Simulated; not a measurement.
## Si (Fd-3m, 2 atoms in the cell): vibrational entropy S against temperature, fitted and tested on a withheld row

The database entry behind the starting cell differs from later determinations by our own check (about 0.1 % short), so it need not match the best structure at ambient conditions.

System: Si (Fd-3m, 2 atoms in the cell), 2 Si in the cell. Cell as run: a = 3.820, b = 3.820, c = 3.820 Å, angles 60.0, 60.0, 60.0°, 2 atoms. From the study “Si (Fd-3m, 2 atoms in the cell): phonons and vibrational spectra”.

Method: DFT LDA, scalar-relativistic, plane waves, PAW; PAW set soft_1. Settings shared by all rows: cutoff 420 eV, 12×12×12 k-mesh, 4×4×4 q-mesh, fixed occupations, PAW set soft 1. These are harmonic frequencies at zero temperature: anharmonic shifts, linewidths and thermal expansion are left out.

Harmonic thermodynamic functions per atom, from the density of states. Interpolated from a 4×4×4 q mesh.

The table, with one value held back:

```csv
temperature (K),vibrational entropy S (J/mol-atom/K)
0,0.00
50,0.92
100,4.31
200,12.36
300,19.63
400,?
500,30.65
600,34.88
700,38.53
800,41.73
900,44.58
1000,47.14
```

**Question.** Fit the rows given and predict the vibrational entropy S at temperature = 400 K.

**Law.** At high temperature the harmonic entropy is S = 3R [ln(T/θ₀) + 1] + b/T², with kθ₀ the geometric mean of ħω, so S − 3R ln T is a straight line in 1/T² (3R = 24.943 J/(mol K), T in K). Only rows from 300 K up are used. In symbols, S − 3R ln T = c0 + c1 (10⁴/T²), with vibrational entropy S in J/mol-atom/K.

**Fit.** Least squares on 7 rows: the means are 0.0338953 for 10⁴/T² and -124.547 for S − 3R ln T; the sums about the means are Sxx = 0.00758787 and Sxy = 0.188425. So c1 = Sxy/Sxx = 24.8324 and c0 = -124.547 − c1 × 0.0338953 = -125.388.

```csv
temperature (K),10⁴/T²,S − 3R ln T,computed,fit,computed − fit
300,0.11111,-122.6417,19.63,19.643,-0.013
500,0.04,-124.3635,30.65,30.619,0.031
600,0.027778,-124.6812,34.88,34.863,0.017
700,0.020408,-124.8762,38.53,38.525,0.005
800,0.015625,-125.0069,41.73,41.737,-0.007
900,0.012346,-125.0949,44.58,44.593,-0.013
1000,0.01,-125.1629,47.14,47.163,-0.023
```

The intercept is 3R (1 − ln θ₀), so θ₀ = exp(1 − c0/3R) = 414 K, or 288 cm⁻¹.

**Prediction.** At temperature = 400 K, 10⁴/T² = 0.0625, the fit gives S − 3R ln T = -123.8360, so the law predicts 25.612 J/mol-atom/K. The computed value is 25.65 J/mol-atom/K, 0.038 above the prediction (0.2 % of it). The row lies between fitted rows, so this is an interpolation.

The run (DFPT phonons, LDA, Si, 2 atoms, k-mesh 12×12×12, cutoff 420 eV, q-mesh 4×4×4) took 36 s on 4 threads of Intel Xeon Platinum 8488C (Sapphire Rapids), shared host.

[Logs are printed without paths, hosts, clocks, repeated set-up lines and the standing remarks that a program may print on its own settings, such as how far it seeks lower states.]

[Hosts, paths, dates, database ids (printed as entryN), source tags and the programs' standing remarks are cut or masked in the printed files.]
